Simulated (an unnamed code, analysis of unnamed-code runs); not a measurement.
# The hydrogen interstitial H_i (bond centre, by Br) in LiBr (Fm-3m) at charge +1, part 2 of 2

How does the lattice of LiBr (Fm-3m) respond to H_i (bond centre, by Br) at charge +1, and which states lie at the filling edge? The model is a cell of 54 host atoms with 1 H put in.

unnamed code; plane-wave PAW DFT, PBE; relaxation and single points of a defect supercell at fixed charge in a uniform background.

So far. Step 2 (Relaxing the atoms, PBE): Among the atoms that came to bonding distance: Br12–H55 1.70 Å (from 3.08).

## 3. Levels and charges at this geometry

Level of this step: plane-wave PAW DFT, PBE; single point of a charged defect supercell on the structure relaxed with PBE (unnamed code).

Defect states can disperse in a cell of this size, so the energy is taken again at a 2×2×2 shifted mesh, on the relaxed structure. This run also reports how far each state near the gap is spread.

The sampling is now a 2×2×2 shifted mesh.

Contents of qp1.point/input.yaml:

```yaml
crystal:
  checkpoint: "../qp1.relax_smeared.run"
  host: checkpoint
total_charge: 1
basis:
  ecutwfc: 420
  xc_grid: 2
hamiltonian:
  xc: pbe
kpoints:
  mp_grid: { grid: [2, 2, 2], shift: [0.5, 0.5, 0.5] }
scf:
  occupations: { method: fermi_dirac, width: 0.01 }
  max_iter: 100
output:
  forces: true
  eigenvalues: true
  charged_corrections:
    epsilon: 3.56
    static_epsilon: 12.63
    defect_position: [0.416667, 0.583333, 0.583333]
  eigenstates: { localisation: true }
  populations: true
  band_densities: [{ bands: [v1, v1] }, { bands: [c1, c1] }]
  write_density: true
  write_potential: true
  volumetric_format: npy
checkpoint:
  read: "../qp1.relax_smeared.run"
  write: "../qp1.point.run"
  compress: false
  write_wavefunctions: false
  write_every: 100000
```

Launch:

```bash
dft run input.yaml --threads 4 --pin off --max-ram 7536MiB --backend cpu --events-out ev --progress --plain --runs-dir out
```

Numbers of over 12 decimals in the logs are rounded to 6 here.

Log:

```text
[...]
crystal.checkpoint: the structure is that of <dir>, a `relax` run, at its step 12: its result, under pbe at a charge of 1 e; 55 atoms read, 0 with a starting moment; crystal.structure_sha256 for this input is
[...]
Crystal: 55 atoms, lattice volume = 1128.480 Å³
Basis set: ecut = 420 eV, 22123 PW (Γ), exchange–correlation on 160×160×160 points (8 copies of the dense FFT grid, shifted against one another)
Bands: 190, of which v1, the nominal top of the filled ones, is band 135 counted from 1 (134 counted from 0)
Symmetry: 1 space group operations
[...]
k-points: 4 of 8 (time reversal used)
[...]
iter 1 solved again at ethr=1.45e-5 eV; its pass at ethr=3.10e-3 eV (dr2=3.93e-2 eV) is discarded
[...]
SCF iter   6: F=-80774.375845 eV  HF=-80774.375845 eV  |F-HF|=5.50e-9  |Δ(HF+E_count)|=   2.52e-7  Δρ=8.79e-7  dr2=1.61e-8  ethr=3.70e-11  ⟨swp⟩=9.0  Hψ=4266  notcnv=0
SCF 1 converged in 6 iterations: F = -80774.375845 eV  dr2 = 1.61e-8
[...]
SCF converged after 6 iterations
Free energy (F): -80774.375845 eV
[...]
Internal energy: -80774.375845 eV  (E = F + TS)
E sigma→0 (E₀):  -80774.375845 eV
Fermi energy:    4.319067 eV
[...]
--- Forces (eV/Å), atoms counted from 1 ---
  atom   1  Li    -0.00022466     0.00007696    -0.00049804
  atom   2  Br    -0.00421491     0.01661452    -0.00366081
  [... 9 atoms left out ...]
  atom  12  Br     0.10904737     0.00056506    -0.10586183
  [... 3 atoms left out ...]
  atom  16  Br    -0.00701110     0.00666338    -0.00914528
  [... 11 atoms left out ...]
  atom  28  Br    -0.10401266     0.00025128     0.10560772
  [... 1 atom left out ...]
  atom  30  Br    -0.00749269    -0.00701913    -0.00930931
  [... 2 atoms left out ...]
  atom  33  Li     0.00049225     0.00913628    -0.00106550
  atom  34  Br     0.00480548    -0.00008363    -0.00279885
  atom  35  Li    -0.00773179     0.00000130    -0.00678981
  [... 11 atoms left out ...]
  atom  47  Li     0.00068636    -0.00906377    -0.00110211
  [... 3 atoms left out ...]
  atom  51  Li     0.00267535    -0.00002455    -0.01595731
  [... 3 atoms left out ...]
  atom  55  H     -0.00185367     0.00006944    -0.00104098
  max |Σ_I F_I| component: 9.40e-6 eV/Å
--- Charged-cell corrections in eV (Makov–Payne, q = +1.000 e, ε = 3.560 of the electrons, 12.630 with the ions) ---
[...]
E_corr1          = +0.561065  (monopole, q²α_M/2εL)
  F Makov-Payne    = n/a  (the rows are of the electrons' constant alone; dft place-levels tells what screens the charge)
[...]
--- Band table (eV) ---
[...]
[... further k-points left out ...]
--- Löwdin populations: 55 sites ---
  site symbol       q [e]
     0     Li      2.3748
     1     Br      7.5507
  [... 9 atoms left out ...]
    11     Br      7.2653
  [... 3 atoms left out ...]
    15     Br      7.5534
  [... 11 atoms left out ...]
    27     Br      7.2655
  [... 1 atom left out ...]
    29     Br      7.5534
  [... 2 atoms left out ...]
    32     Li      2.3763
    33     Br      7.5480
    34     Li      2.3695
  [... 11 atoms left out ...]
    46     Li      2.3763
  [... 3 atoms left out ...]
    50     Li      2.3710
  [... 3 atoms left out ...]
    54      H      0.9045
  spilling = 0.006408 (of n_electrons = 270.000000)
--- Band densities, each state counted as filled ---
  window                                       electrons  max residual (eV)  cut levels
  bands: [v1, v1]                               2.000000             2.1e-9           0
  bands: [c1, c1]                               2.000000             4.3e-4           0
```

The job ended after 56 s (4 threads of Arm Neoverse V2, shared host; peak memory 3.8 GiB).

Under PBE at a 2×2×2 shifted mesh the largest force component on this structure is 0.11 eV/Å, so it isn't at rest in these settings.

States next to the filling edge at the first k-point, on the run's own zero (eigenstates.tsv). The participation number counts the atoms that a state is spread over, of 55; bands count from 0.

```
spin  band  energy (eV)  occupation  participation  largest share on  share
both   129        1.854        2.00           21.7               Br4   0.10
both   130        1.884        2.00           25.3              Br32   0.06
both   131        1.885        2.00           27.6              Br44   0.08
both   132        1.895        2.00           25.6              Br10   0.06
both   133        1.980        2.00           29.4               Br4   0.05
both   134        2.005        2.00           29.0              Br36   0.05
both   135        6.626        0.00            8.7               H55   0.20
both   136        7.347        0.00           51.8               H55   0.03
both   137        7.802        0.00           51.3              Li23   0.03
both   138        8.052        0.00           48.7              Br16   0.03
both   139        8.095        0.00           52.5               Li7   0.03
```

Under PBE at the first k-point of a 2×2×2 shifted mesh, the highest filled state is spread over 29 of 55 atoms, and the lowest empty one, 4.62 eV above it, is spread over 9 of 55 atoms.

Löwdin populations of the atoms near the centre, and their excess over far atoms of the same element, which can also hold differences between inequivalent host sites (the log counts sites from 0):

```
atom  distance from the centre (Å)  electrons  excess
Br28                          1.22      7.266  -0.285
 H55                          1.35      0.904       -
Li35                          1.71      2.369  -0.003
Br12                          2.82      7.265  -0.285
Br30                          3.09      7.553   0.003
Br16                          3.10      7.553   0.003
Br34                          3.15      7.548  -0.003
Li47                          3.18      2.376   0.003
```

Smooth density of the highest filled band in the ac plane at fractional y = 0.583, through the centre.

Values in units of 1e-2 Å⁻³, 13 rows by 16 columns, each cell a mean:
```
0.0 0.0 0.0 0.0 0.0 0.0 0.1 0.0 0.0 0.0 0.0 0.1 0.1 0.0 0.0 0.0
0.0 0.1 0.0 0.0 0.0 0.1 0.6 0.6 0.1 0.0 0.0 0.4 0.8 0.3 0.0 0.0
0.0 0.2 0.4 0.1 0.0 0.0 0.5 1.6 0.9 0.1 0.0 0.2 1.2 1.2 0.2 0.0
0.0 0.1 0.3 0.2 0.0 0.0 0.1 0.4 0.7 0.3 0.0 0.0 0.2 0.6 0.4 0.1
0.0 0.0 0.0 0.0 0.0 0.0 0.0 0.0 0.0 0.0 0.0 0.0 0.0 0.0 0.0 0.0
0.2 0.4 0.1 0.0 0.0 0.0 0.1 0.1 0.0 0.0 0.1 0.3 0.4 0.1 0.0 0.0
0.2 1.0 1.1 0.2 0.0 0.0 0.3 0.5 0.1 0.0 0.0 0.5 1.6 0.8 0.1 0.0
0.0 0.3 1.0 0.7 0.1 0.0 0.1 0.2 0.1 0.0 0.0 0.1 0.7 1.1 0.4 0.0
0.0 0.0 0.1 0.1 0.1 0.0 0.0 0.0 0.0 0.0 0.0 0.0 0.0 0.1 0.1 0.0
0.1 0.1 0.0 0.0 0.0 0.1 0.2 0.1 0.0 0.0 0.0 0.1 0.1 0.0 0.0 0.0
0.2 0.9 0.6 0.1 0.0 0.1 0.6 1.0 0.3 0.0 0.0 0.4 0.9 0.2 0.0 0.0
0.1 0.7 1.6 0.7 0.1 0.0 0.3 1.2 1.1 0.3 0.0 0.2 1.2 1.2 0.2 0.0
0.0 0.1 0.3 0.4 0.1 0.0 0.0 0.1 0.3 0.2 0.0 0.0 0.2 0.3 0.2 0.0
```
Columns run along a (11.7 Å), rows up along c (11.7 Å).

Smooth density of the lowest empty band in the ac plane at fractional y = 0.583, through the centre.

Ten steps, logarithmic in the rise over the least value, from '0' (0.000 Å⁻³) to '9' (0.078 Å⁻³), each cell a mean:
```
777653100000000010000000000123567
888764210000000000000000000023567
788864100000000000000000000002456
677752321000000000000010001101245
454346774100000000000111100110123
210368985111100000000011210011001
000368873455421000000001111000000
000134425888641000000000111000000
000011036999741000000000001100000
000000025788523320000000000110000
000000012443478751000000000111100
000000000003689862233210110011110
000000000013578634555431012001110
000000000001233257887653101100011
000000000000000368888765310000000
000000000000001357788776421000000
000110000000001345677765431000000
000111100000000124455554321000000
000011111000000001234333332100000
000001111100001110012212344210000
000111000111100011000000234432111
221012100001111100000000023443223
544200000000112110000000001233345
666531000000011110000000000123456
```
Columns run along a (11.7 Å), rows up along c (11.7 Å).

Valence density in the ac plane at fractional y = 0.583, through the centre. It is the smooth field of the valence electrons, not physical close to the nuclei.

Values in units of 1e-1 e/Å³, 13 rows by 16 columns, each cell a mean:
```
0.3 0.4 0.4 0.4 0.3 0.5 1.0 0.7 0.4 0.3 0.4 0.8 0.8 0.5 0.3 0.3
0.7 2.3 2.7 1.0 0.3 0.9 3.6 5.1 2.1 0.4 0.5 2.1 4.6 2.9 0.7 0.2
0.7 3.9 8.7 5.4 1.1 0.6 3.4 8.9 7.0 1.7 0.5 1.6 6.4 7.9 3.0 0.5
0.4 1.2 4.4 5.2 2.1 0.6 0.8 2.8 4.0 1.9 0.6 0.6 1.7 3.6 2.6 0.8
0.5 0.5 0.6 1.0 1.3 1.2 0.8 0.6 0.6 0.5 0.4 0.6 0.5 0.5 0.5 0.4
1.2 2.6 1.9 0.5 0.4 1.6 4.1 3.4 0.9 0.3 0.6 2.0 3.0 1.3 0.3 0.3
1.4 5.8 7.7 3.0 0.6 1.0 5.4 9.0 4.2 0.7 0.5 2.9 8.3 6.8 1.8 0.4
0.6 2.4 5.6 4.2 1.1 0.5 1.4 3.9 3.3 0.9 0.3 1.0 4.2 6.4 3.1 0.7
0.5 0.5 0.9 1.1 0.7 0.4 0.4 0.5 0.6 0.4 0.3 0.4 0.7 1.1 1.0 0.5
0.9 1.5 0.9 0.3 0.3 0.7 1.6 1.4 0.5 0.2 0.4 1.2 1.6 0.7 0.3 0.3
1.7 5.8 6.1 1.9 0.4 0.8 3.9 6.9 3.5 0.7 0.5 2.6 6.7 4.9 1.2 0.4
0.9 4.5 8.6 5.1 1.1 0.5 2.0 6.3 6.2 1.9 0.5 1.3 5.5 7.7 3.3 0.7
0.4 0.8 2.1 2.3 1.0 0.5 0.6 1.2 1.9 1.2 0.5 0.6 1.0 2.1 1.7 0.6
```
Columns run along a (11.7 Å), rows up along c (11.7 Å).

## 4. One more run at this charge

The first relaxation is repeated from another random start, with a change in its input.

Contents of qp1.try0/input.yaml:

```yaml
crystal:
  lattice:
    - [0.0, 2.75444022, 2.75444022]
    - [2.75444022, 0.0, 2.75444022]
    - [2.75444022, 2.75444022, 0.0]
  atoms:
    - { symbol: Li, position: [0.0, 0.0, 0.0] }
    - { symbol: Br, position: [0.5, 0.5, 0.5] }
  supercell: [3, 3, 3]
  defects:
    - { interstitial: { symbol: H, position: [0.416667, 0.583333, 0.583333] } }
total_charge: 1
basis:
  ecutwfc: 420
  xc_grid: 2
hamiltonian:
  xc: pbe
kpoints:
  mp_grid: { grid: [1, 1, 1] }
scf:
  occupations: { method: cold, width: 0.3 }
  max_iter: 100
output:
  forces: true
  charged_corrections:
    epsilon: 3.56
    static_epsilon: 12.63
    defect_position: [0.416667, 0.583333, 0.583333]
relax:
  f_tol: 0.01
  max_steps: 40
  random_displacement: { amplitude: 0.05, seed: 7533 }
```

Log:

```text
[...]
Crystal: 55 atoms, lattice volume = 1128.480 Å³
Basis set: ecut = 420 eV, 22123 PW (Γ), exchange–correlation on 160×160×160 points (8 copies of the dense FFT grid, shifted against one another)
Bands: 190, of which v1, the nominal top of the filled ones, is band 135 counted from 1 (134 counted from 0)
Symmetry: 1 space group operations
k-points: 1
[...]
SCF iter   1: F=—  HF=-80770.288187 eV  |F-HF|=—  |Δ(HF+E_count)|=         —  Δρ=4.69e-3  dr2=6.88e-1  ethr=1.77e-3  ⟨swp⟩=14.0  Hψ=1331  notcnv=0
[...]
SCF iter   8: F=-80770.032414 eV  HF=-80770.032414 eV  |F-HF|=5.66e-9  |Δ(HF+E_count)|=   8.14e-8  S|Δr|=   1.25e-9  Δρ=1.00e-6  dr2=2.37e-8  ethr=5.40e-11  ⟨swp⟩=4.0  Hψ=374  notcnv=0
SCF 1 converged in 8 iterations: F = -80770.032414 eV  dr2 = 2.37e-8
[...]
relax step   1: F+E_penalty+E_count = -80770.03241420 eV  Δ(F+E_penalty+E_count) = +0.000e0 eV  max|allowed force component| = 4.368e0 eV/Å  Δτ_max = 0.0000 Å  (8 SCF iters, dr2 threshold 2.50e-6 eV, accepted)
[...]
relax step   2: F+E_penalty+E_count = -80771.20871348 eV  Δ(F+E_penalty+E_count) = -1.176e0 eV  max|allowed force component| = 2.621e0 eV/Å  Δτ_max = 0.1950 Å  (5 SCF iters, dr2 threshold 1.00e-4 eV, accepted)
[...]
relax step   5: F+E_penalty+E_count = -80772.16938942 eV  Δ(F+E_penalty+E_count) = -1.263e-1 eV  max|allowed force component| = 3.329e-1 eV/Å  Δτ_max = 0.1948 Å  (4 SCF iters, dr2 threshold 1.00e-4 eV, accepted)
[...]
atom  29  Li    -0.00070994     0.00058209    -0.00084487
  atom  30  Br     0.00037557    -0.00008825     0.00008324
  [... 2 atoms left out ...]
  atom  33  Li    -0.00006771     0.00254434     0.00009125
  atom  34  Br     0.00034036    -0.00076112    -0.00019580
  atom  35  Li    -0.00118148     0.00009716     0.00007450
  [... 11 atoms left out ...]
  atom  47  Li     0.00108963     0.00276056     0.00004856
  [... 3 atoms left out ...]
  atom  51  Li    -0.00071203     0.00060038     0.00078088
  [... 3 atoms left out ...]
  atom  55  H     -0.00042251     0.00086033     0.00017568
  max |Σ_I F_I| component: 3.33e-5 eV/Å
--- Charged-cell corrections in eV (Makov–Payne, q = +1.000 e, ε = 12.630) ---
[...]
E_corr1          = +0.158147  (monopole, q²α_M/2εL)
[...]
--- Band table (eV) ---
[...]
--- Relaxed structure (12 steps of the walk, 12 accepted, 0 SCFs on fresh bases) ---
  F+E_penalty+E_count = -80772.48980736 eV   max|allowed force component| = 9.735e-3 eV/Å
  atoms:
    - { symbol: Li, position: [0.001651, -0.001464, 0.001244] }
    - { symbol: Br, position: [0.165581, 0.160406, 0.172665] }
    [... 9 atoms left out ...]
    - { symbol: Br, position: [0.167421, 0.498806, 0.838040] }
    [... 15 atoms left out ...]
    - { symbol: Br, position: [0.480870, 0.519298, 0.501286] }
    - { symbol: Li, position: [0.326460, 0.325724, 0.675281] }
    - { symbol: Br, position: [0.503656, 0.496520, 0.838223] }
    [... 2 atoms left out ...]
    - { symbol: Li, position: [0.333860, 0.666280, 0.298247] }
    - { symbol: Br, position: [0.501374, 0.832760, 0.504091] }
    - { symbol: Li, position: [0.334050, 0.666102, 0.704173] }
    [... 11 atoms left out ...]
    - { symbol: Li, position: [0.679119, 0.321052, 0.682151] }
    [... 3 atoms left out ...]
    - { symbol: Li, position: [0.674458, 0.673730, 0.327278] }
    [... 3 atoms left out ...]
    - { symbol: H, position: [0.335062, 0.665097, 0.501201] }
[key lines of the parts left out:]
SCF converged after 5 iterations
Free energy (F): -80772.489807 eV
Fermi energy:    4.542434 eV
```

Wall time 38 s (4 threads); peak memory 1 GiB; 2.3 min of CPU time.

What was changed: wide smearing. The energy stays within 0.1 meV, so this change doesn't matter here.

From the caveats of place-levels on the PBE run of this state at a 2×2×2 shifted mesh, each cut to its opening words:

- charge +1: it parts from the run at its places by a charge that spreads by about 3 Å along one vector (1.7 Å or more is wide), by its potential at epsilon 3.56, taken for [...]
- charge +1: its alignment with the host at atomic sites is doubtful: the cell is too small to show whether the defect's potential has decayed: take a larger one
- charge +1: the far atoms show a dipole or second moment of the defect's charge, for which the correction takes or leaves out 0.124 eV: further moments aren't read, and [...]

## 5. What came out

- charge: +1
- total moment: none, the run has no spin polarisation
- energy gained in the first finished relaxation of this state as set up: 2.35 eV, from the start as set up
- largest displacement from the places given at the start: 1.35 Å
- neighbours of H55: Br 1.70, Br 1.70, Li 2.37, Li 2.37, Br 3.40, Br 3.40, Br 3.40, Br 3.40 Å
- highest filled state at the first k-point: spread over 29 of 55 atoms
- lowest empty state at the first k-point: 4.62 eV above it, spread over 9 of 55 atoms

**Reading.** At charge +1 the cell relaxes by 2.35 eV from its start (a figure that depends in part on that start) in its first finished relaxation; after the last one (PBE) atoms stand up to 1.35 Å from the places given at the start; at the first k-point the highest filled state is spread over 29 of 55 atoms and the lowest empty one lies 4.62 eV above it. place-levels (PBE) holds charge +1 at 0 μB, and puts (+1/0) at 3.01 eV above the valence top, with a gap of 4.91 eV. The energy fell by 2.350 eV from the randomly displaced start; against the sites as typed, H55 ends farthest off, by 1.35 Å, once the mean shift is taken out. H55 ends 1.35 Å from where it was put, so the defect's name tells the start alone. Against a neutral run at the same places, place-levels reads the difference in charge as wide (3.01 Å where it is widest against the cell, wide from 1.65 Å); the carrier so read can be that of either run. What this leaves open: PBE makes the gap too small and tends to spread out bound carriers; force components of up to 0.11 eV/Å remain in a run at the final settings.

[Logs are printed without paths, hosts, clocks, repeated set-up lines and the standing remarks that a program may print on its own settings, such as how far it seeks lower states.]

[Hosts, paths, dates, database ids (printed as entryN), source tags and the programs' standing remarks are cut or masked in the printed files.]

[A defect's name tells the site on which it was built; relaxed atoms can leave that site.]

[For some hosts the program warned that the k-mesh of the response run may be too coarse for force constants and the static dielectric constant; such warnings are not shown here.]
